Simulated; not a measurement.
# V_O (F centre) (+1) in a 32-atom cell of CaO (Fm-3m), part 2 of 2

One charge state (+1) of a vacancy in CaO (Fm-3m), run in a cell of 32 host atoms with 1 O taken out.

Plane-wave PAW DFT, PBE; relaxation and single points of a defect supercell at fixed charge in a uniform background.

So far: Set-up; Geometry, PBE.

### 3. Single point on the relaxed structure

Level of this step: plane-wave PAW DFT, PBE; single point of a charged defect supercell on the structure relaxed with PBE.

This run also reports how far each state near the gap is spread, and the spin density at the nuclei.

qp1_M1.point/input.yaml reads:

```yaml
crystal:
  checkpoint: "../qp1_M1.relax_smeared.run"
  host: checkpoint
total_charge: 1
basis:
  ecutwfc: 420
  xc_grid: 2
hamiltonian:
  xc: pbe
kpoints:
  mp_grid: { grid: [1, 1, 1] }
magnetization:
  spin_polarized: true
  initial_magnetization: 1
  spin_locking: { lock_magnetization: hard }
scf:
  occupations: { method: fermi_dirac, width: 0.01 }
  max_iter: 80
output:
  forces: true
  eigenvalues: true
  charged_corrections:
    epsilon: 3.79
    static_epsilon: 16.73
    defect_position: [0.5, 0.5, 0.5]
  eigenstates: { localisation: true }
  populations: true
  efg: {}
  band_densities: [{ bands: [v1, v1] }, { bands: [c1, c1] }]
  write_density: true
  write_potential: true
  volumetric_format: npy
  elf: true
checkpoint:
  read: "../qp1_M1.relax_smeared.run"
  write: "../qp1_M1.point.run"
  compress: false
  write_wavefunctions: false
  write_every: 100000
```

Run with:

```bash
dft run input.yaml --threads 4 --pin off --max-ram 7536MiB --backend cpu --events-out ev --progress --plain --runs-dir out
```

Numbers of over 12 decimals in the logs are rounded to 6 here.

The program printed:

```text
[...]
Warning: at least one further symmetry operation maps every atom of the structure, as the run holds it, onto an atom to within 2.13e-5 (fractional), and is not used: no operation is sought that the atoms, as the run holds them, miss by more than 2.00e-5, [...]
crystal.checkpoint: the structure is that of <dir>, a `relax` run, at its step 5: its result, under pbe at a charge of 1 e; 31 atoms read, 0 with a starting moment; crystal.structure_sha256 for this input is
[...]
Crystal: 31 atoms, lattice volume = 450.907 Å³
Basis set: ecut = 420 eV, 8781 PW (Γ), exchange–correlation on 120×120×120 points (8 copies of the dense FFT grid, shifted against one another)
Bands: 156, of which v1, the nominal top of the filled ones, is band 125 counted from 1 (124 counted from 0)
Symmetry: 1 space group operations
[...]
k-points: 1
[...]
Stability of the state it starts from, as read at its close in the collinear treatment: not read negative (Ritz values of 1 − χ₀K, real part plus size of imaginary part, from 1.0 to 1.6, by its mixing steps under no symmetry); [...]
Starting moments: Σ|m| = 1 μB on 31 of 31 sites; this step starts from the density that it was given
[...]
SCF iter   1: F=—  HF=-37641.364294 eV  |F-HF|=—  |Δ(HF+E_count)|=         —  Δρ=1.02e-6 (↑1.02e-6 ↓1.01e-6)  dr2=1.39e-8  dr2_m=1.09e-11  M=1.000 μB ∫|m|=1.036 μB  β_m=0.30  ethr=1.76e-11  ⟨swp⟩=5.0  Hψ=782  notcnv=0
[...]
SCF iter   2: F=-37641.364294 eV  HF=-37641.364294 eV  |F-HF|=4.18e-9  |Δ(HF+E_count)|=   1.28e-9  Δρ=5.43e-7 (↑5.42e-7 ↓5.43e-7)  dr2=3.57e-9  dr2_m=5.91e-12  M=1.000 μB ∫|m|=1.036 μB  ethr=5.56e-12  ⟨swp⟩=6.0  Hψ=1375  notcnv=0
SCF 1 converged in 2 iterations: F = -37641.364294 eV  dr2 = 3.57e-9
[...]
SCF converged after 2 iterations
[...]
Magnetization: 1.0000 μB (125.0000 up, 124.0000 down)
Absolute magnetization: 1.0384 μB (∫|ρ↑−ρ↓|, with the PAW one-centre terms)
[...]
Per-site moments (μB) at R_I (Å): [(0.00016066, 0.996301), (0.000884913, 0.996318), (0.00016071, 0.996312), [... 28 left out ...]
Free energy (F): -37641.364294 eV
[...]
Internal energy: -37641.364294 eV  (E = F + TS)
E sigma→0 (E₀):  -37641.364294 eV
Fermi energy:    9.569470 (↑ 9.986613, ↓ 8.825705) eV
[...]
--- Forces (eV/Å), atoms counted from 1 ---
  atom   1  Ca     0.00017590     0.00006214    -0.00014659
  atom   2  Ca     0.00031906     0.00012267    -0.00003847
  [... 3 atoms left out ...]
  atom   6  Ca     0.00010015     0.00001005    -0.00025388
  atom   7  Ca     0.00041707     0.00002124     0.00003084
  [... 2 atoms left out ...]
  atom  10  Ca    -0.00011038    -0.00027930    -0.00017034
  [... 1 atom left out ...]
  atom  12  Ca     0.00008715     0.00022639    -0.00004989
  [... 2 atoms left out ...]
  atom  15  Ca    -0.00005958    -0.00018802    -0.00009271
  atom  16  Ca     0.00025203     0.00002196    -0.00010391
  [... 3 atoms left out ...]
  atom  20  O     -0.00029780    -0.00010538     0.00034017
  [... 6 atoms left out ...]
  atom  27  O     -0.00016601     0.00021996     0.00019817
  [... 1 atom left out ...]
  atom  29  O      0.00006612    -0.00018841     0.00005297
  atom  30  O     -0.00020089    -0.00004765     0.00010155
  [... 1 atom left out ...]
  max |Σ_I F_I| component: 4.71e-5 eV/Å
--- PAW observables at the nuclei: V_zz in 10²¹ V/m², potentials from the cell's mean, atoms counted from 1 ---
  [... 10 lines on atoms farther from the defect left out ...]
  atom   6  Ca V_zz =    +3.654773   η = 0.0003   by run symmetry: allowed
            electrostatic potential = -2216.648411 V   contact ρ = 41254.145664 e/Å³   contact ρ_s (e/Å³): all electrons +0.884566, valence +0.907088
  atom   7  Ca V_zz =    +3.654347   η = 0.0001   by run symmetry: allowed
[...]
atom  10  Ca V_zz =    +3.654029   η = 0.0006   by run symmetry: allowed
[...]
atom  12  Ca V_zz =    +3.655128   η = 0.0001   by run symmetry: allowed
[...]
atom  15  Ca V_zz =    +3.653673   η = 0.0004   by run symmetry: allowed
[...]
atom  16  Ca V_zz =    +3.654267   η = 0.0003   by run symmetry: allowed
[...]
atom  20  O  V_zz =    +0.590076   η = 0.7056   by run symmetry: allowed
[...]
atom  27  O  V_zz =    +0.589908   η = 0.7057   by run symmetry: allowed
[...]
atom  29  O  V_zz =    +0.590063   η = 0.7064   by run symmetry: allowed
[...]
atom  30  O  V_zz =    +0.590007   η = 0.7053   by run symmetry: allowed
[...]
--- Charged-cell corrections in eV (Makov–Payne, q = +1.000 e, ε = 3.790 of the electrons, 16.730 with the ions) ---
[...]
E_corr1          = +0.715572  (monopole, q²α_M/2εL)
  F Makov-Payne    = n/a  (the rows are of the electrons' constant alone; dft place-levels tells what screens the charge)
[...]
--- Band table (eV) ---
[...]
--- Löwdin populations: 31 sites ---
  site symbol       q [e]    m [muB]
     0     Ca      8.3493     0.0019
     1     Ca      8.3465     0.0019
  [... 3 atoms left out ...]
     5     Ca      8.4272     0.1071
     6     Ca      8.4272     0.1071
  [... 2 atoms left out ...]
     9     Ca      8.4272     0.1071
  [... 1 atom left out ...]
    11     Ca      8.4272     0.1071
  [... 2 atoms left out ...]
    14     Ca      8.4272     0.1071
    15     Ca      8.4272     0.1071
  [... 3 atoms left out ...]
    19      O      7.3282     0.0067
  [... 6 atoms left out ...]
    26      O      7.3282     0.0067
  [... 1 atom left out ...]
    28      O      7.3282     0.0067
    29      O      7.3282     0.0067
  [... 1 atom left out ...]
  spilling = 0.020335 (of n_electrons = 249.000000)
--- Band densities, each state counted as filled ---
  window                                       electrons  max residual (eV)  cut levels
  bands: [v1, v1]                    1.000000 + 1.000000             7.2e-5           0
  bands: [c1, c1]                    1.000000 + 1.000000             1.5e-5           2
```

Run time: 2.9 s. Hardware: 4 threads of AMD EPYC 9R45 (Zen 5), shared host; peak memory 0.77 GiB.

From eigenstates.tsv, first k-point; energies on the run's zero. The participation number counts the atoms that a state is spread over, of 31; bands count from 0.

```tsv
spin	band	energy (eV)	occupation	participation	largest share on	share
down	118	7.134	1.00	10.6	O23	0.12
down	119	7.134	1.00	10.6	O21	0.12
down	120	7.134	1.00	9.4	O22	0.12
down	121	7.432	1.00	11.0	O21	0.13
down	122	7.432	1.00	13.0	O24	0.09
down	123	7.432	1.00	12.9	O18	0.09
down	124	10.208	0.00	10.1	Ca6	0.13
down	125	11.086	0.00	26.2	Ca2	0.05
down	126	11.086	0.00	26.2	Ca5	0.05
down	127	11.086	0.00	26.2	Ca5	0.05
down	128	12.632	0.00	29.9	Ca6	0.04
up	119	7.129	1.00	10.4	O21	0.12
up	120	7.129	1.00	9.4	O22	0.12
up	121	7.426	1.00	10.9	O21	0.13
up	122	7.426	1.00	12.9	O24	0.09
up	123	7.426	1.00	12.9	O18	0.09
up	124	8.931	1.00	8.8	Ca6	0.14
up	125	11.053	0.00	26.2	Ca2	0.05
up	126	11.053	0.00	26.2	Ca5	0.05
up	127	11.053	0.00	26.2	Ca5	0.05
up	128	12.438	0.00	11.3	Ca7	0.14
up	129	12.438	0.00	11.4	Ca10	0.13
```

Under PBE at the zone centre alone, the highest filled state is spin up, spread over 9 of 31 atoms, and the lowest empty one, 1.28 eV above it, is spin down, spread over 10 of 31 atoms.

Löwdin populations of the atoms near the centre, and their excess over far atoms of the same element, which can also hold differences between inequivalent host sites (the log counts sites from 0):

```tsv
atom	distance from the centre (Å)	electrons	excess
Ca16	2.52	8.427	0.080
Ca10	2.52	8.427	0.080
Ca15	2.52	8.427	0.080
Ca7	2.53	8.427	0.080
Ca12	2.53	8.427	0.080
Ca6	2.53	8.427	0.080
O30	3.38	7.328	0.005
O20	3.38	7.328	0.005
```

The atoms' spheres hold 0.15 of the 1 μB, none over 0.02 μB.

Contact couplings A = (2/3) μ0 ge μB gN μN ρs / (2S h), for each element's most abundant magnetic isotope:

```tsv
atom	isotope	distance from the centre (Å)	contact spin density (e/Å³)	A (MHz)
Ca6	43Ca	2.53	0.885	-39.5
Ca12	43Ca	2.53	0.885	-39.5
Ca7	43Ca	2.53	0.884	-39.5
Ca10	43Ca	2.52	0.884	-39.5
Ca15	43Ca	2.52	0.884	-39.5
Ca16	43Ca	2.52	0.884	-39.5
O17	17O	4.82	0.174	-15.6
O19	17O	4.82	0.174	-15.6
O25	17O	4.82	0.174	-15.6
O20	17O	3.38	0.102	-9.2
```

Spin density in the ac plane at fractional y = 0.500, through the centre, with atoms of Ca and O within 0.45 Å of it.

Ten even steps from '_' (-0.005 e/Å³) to '@' (0.071 e/Å³), each cell a mean:
```
______________________________________________
______________________________________________
____________________________________......____
____________________________________::::..____
________________________________....::::..____
____________::..______........__..::..________
__________....____....::::::::..__....________
________________..::--========--..____________
______________..::--++**##**++==::..__________
____________....--++##%%%%%%**==::..__________
____________..::==**%%@@@@%%**==::..__________
__________....--++##@@@@@@%%**==::..__________
__________..::--++##@@@@%%##++--..____________
__________....--++######**++--....____________
____________..::==++++++==--::..______________
__________..__..::------::....____..__________
________..::..__....::......____..::__________
______......::..____....________..____________
____..::--....________________________________
____....::____________________________________
______....____________________________________
______________________________________________
______________________________________________
```
Columns run along a (8.4 Å), rows up along c (8.4 Å). Atoms in or near the plane, at fractional coordinates: Ca at (0.00, 0.50), Ca at (0.24, 0.24), Ca at (0.50, 0.00), Ca at (0.76, 0.76), O at (0.00, 0.00), O at (0.25, 0.75), O at (0.75, 0.25).

Electrostatic potential energy in the ac plane at fractional y = 0.500, through the centre, with atoms of Ca and O within 0.45 Å of it. With pseudopotentials it is smooth inside the atoms' cores, unlike the true potential.

Values in eV, 12 rows by 16 columns, each cell a mean:
```
-15   8  11  11  11   8  -9 -37 -32  -5   9  10   9   9   6 -19
 11  11  11  11   8   9   6   1   5   9   9   1 -12  -8   6  10
 11  11  10 -17 -34  -4  12  11  11   9   0 -35 -50 -30   2  10
 10  10   8 -20 -17   8  11  11  10   8  -4 -30 -31  -6   8  10
 -8  -2   8  11  12  11  10  11  11  10   7   4   6   9   9   2
-48 -23   5  11  11  10  11  12  12  11  10  10  11   9  -3 -35
-32  -5   9  11  10  10  11  12  12  11  10  11  11   8  -9 -37
  5   9   9   3  -3   2   8  10  11  10  11  11   7   9   6   1
 10   8  -5 -36 -44 -15   6  10  11  11  10 -20 -34  -3  11  10
 10   6 -16 -44 -35  -4   9  11  10  11   7 -19 -14   9  11  11
  6   8   3  -2   4   9   9   2  -8  -2   8  11  12  11  10  10
-34  -4  11  10  10   9  -3 -35 -48 -23   5  10  11  11   9 -18
```
Columns run along a (8.4 Å; values clipped at the 3rd and 97th percentile), rows up along c (8.4 Å). Atoms in or near the plane, at fractional coordinates: Ca at (0.00, 0.50), Ca at (0.24, 0.24), Ca at (0.50, 0.00), Ca at (0.76, 0.76), O at (0.00, 0.00), O at (0.25, 0.75), O at (0.75, 0.25).

Valence density in the ac plane at fractional y = 0.500, through the centre, with atoms of Ca and O within 0.45 Å of it. It is the smooth field of the valence electrons, not physical close to the nuclei.

Values in e/Å³, 12 rows by 16 columns, each cell a mean:
```
2.9 0.6 0.1 0.1 0.1 0.1 1.0 3.7 3.3 0.8 0.1 0.0 0.1 0.2 0.8 3.1
0.2 0.1 0.1 0.3 0.6 0.5 0.3 0.4 0.2 0.1 0.1 0.4 1.2 0.9 0.4 0.3
0.0 0.1 0.4 3.1 5.1 1.6 0.2 0.1 0.0 0.1 0.4 3.5 5.9 2.8 0.3 0.1
0.1 0.1 0.7 3.2 3.1 0.6 0.1 0.0 0.0 0.1 0.6 2.8 3.1 0.8 0.1 0.0
0.9 0.6 0.3 0.3 0.2 0.1 0.1 0.1 0.1 0.1 0.1 0.2 0.1 0.1 0.1 0.4
5.3 2.1 0.2 0.1 0.0 0.0 0.1 0.1 0.1 0.1 0.0 0.0 0.0 0.1 0.6 3.6
3.3 0.8 0.1 0.0 0.0 0.1 0.1 0.1 0.1 0.1 0.0 0.1 0.1 0.1 1.0 3.7
0.2 0.1 0.1 0.3 0.6 0.3 0.1 0.1 0.0 0.0 0.1 0.3 0.7 0.5 0.3 0.4
0.0 0.1 0.7 3.7 4.6 1.4 0.1 0.0 0.0 0.1 0.5 3.4 5.2 1.5 0.2 0.1
0.1 0.2 1.5 4.6 3.6 0.6 0.1 0.0 0.1 0.1 0.7 3.2 2.8 0.5 0.1 0.0
0.7 0.5 0.4 0.5 0.2 0.1 0.1 0.4 0.9 0.6 0.3 0.3 0.2 0.1 0.1 0.3
5.1 1.6 0.2 0.1 0.0 0.1 0.6 3.6 5.3 2.1 0.2 0.1 0.0 0.1 0.5 3.1
```
Columns run along a (8.4 Å), rows up along c (8.4 Å). Atoms in or near the plane, at fractional coordinates: Ca at (0.00, 0.50), Ca at (0.24, 0.24), Ca at (0.50, 0.00), Ca at (0.76, 0.76), O at (0.00, 0.00), O at (0.25, 0.75), O at (0.75, 0.25).

From the caveats of place-levels on the PBE run of this state at the zone centre alone, each cut to its opening words:

- charge +1 (1 μB): its only k-point is the zone centre, where a defect's energies can be off by tenths of an eV or more
- charge +1 (1 μB): its alignment with the host at atomic sites is doubtful: the mean over the far sites moves by +0.3105 eV from their farther parts to their nearer, more than [...]

### 4. What came out

```yaml
charge: +1
total_moment: 1.00 μB, locked in the input
energy_gained_in_the_first_finished_relaxation_of_this_state_as_set_up: 0.96 eV, from the randomly displaced start
largest_displacement_from_the_ideal_sites: 0.11 Å
atoms_nearest_to_the_centre: Ca 2.52, Ca 2.52, Ca 2.52, Ca 2.53, Ca 2.53, Ca 2.53 Å
highest_filled_state_at_the_first_k_point: spin up, spread over 9 of 31 atoms
lowest_empty_state_at_the_first_k_point: 1.28 eV above it, spin down, spread over 10 of 31 atoms
largest_contact_hyperfine_coupling: -39 MHz (43Ca, Ca6)
```

In words: At charge +1 the cell relaxes by 0.96 eV from its start (a figure that depends in part on that start) in its first finished relaxation; after the last one (PBE) atoms stand up to 0.11 Å from the ideal sites; at the first k-point the highest filled state is spread over 9 of 31 atoms and the lowest empty one lies 1.28 eV above it. place-levels (PBE) holds charge +1 at 1 μB. The energy fell by 0.959 eV from the randomly displaced start; against the sites as typed, Ca15 ends farthest off, by 0.11 Å, once the mean shift is taken out. Against a neutral run at the same places, place-levels reads the difference in charge as narrow (0.97 Å where it is widest against the cell, wide from 1.18 Å); the carrier so read can be that of either run. What this leaves open: sampling at the zone centre alone can move energies of charged and open-shell states by tenths of an eV or more in cells of this size; the images are only 8.4 Å apart; PBE makes the gap too small and tends to spread out bound carriers.

[Logs are printed without paths, hosts, clocks, repeated set-up lines and the standing remarks that a program may print on its own settings, such as how far it seeks lower states.]

[Hosts, paths, dates, database ids (printed as entryN), source tags and the programs' standing remarks are cut or masked in the printed files.]

[A defect's name tells the site on which it was built; relaxed atoms can leave that site.]

[For some hosts the program warned that the k-mesh of the response run may be too coarse for force constants and the static dielectric constant; such warnings are not shown here.]
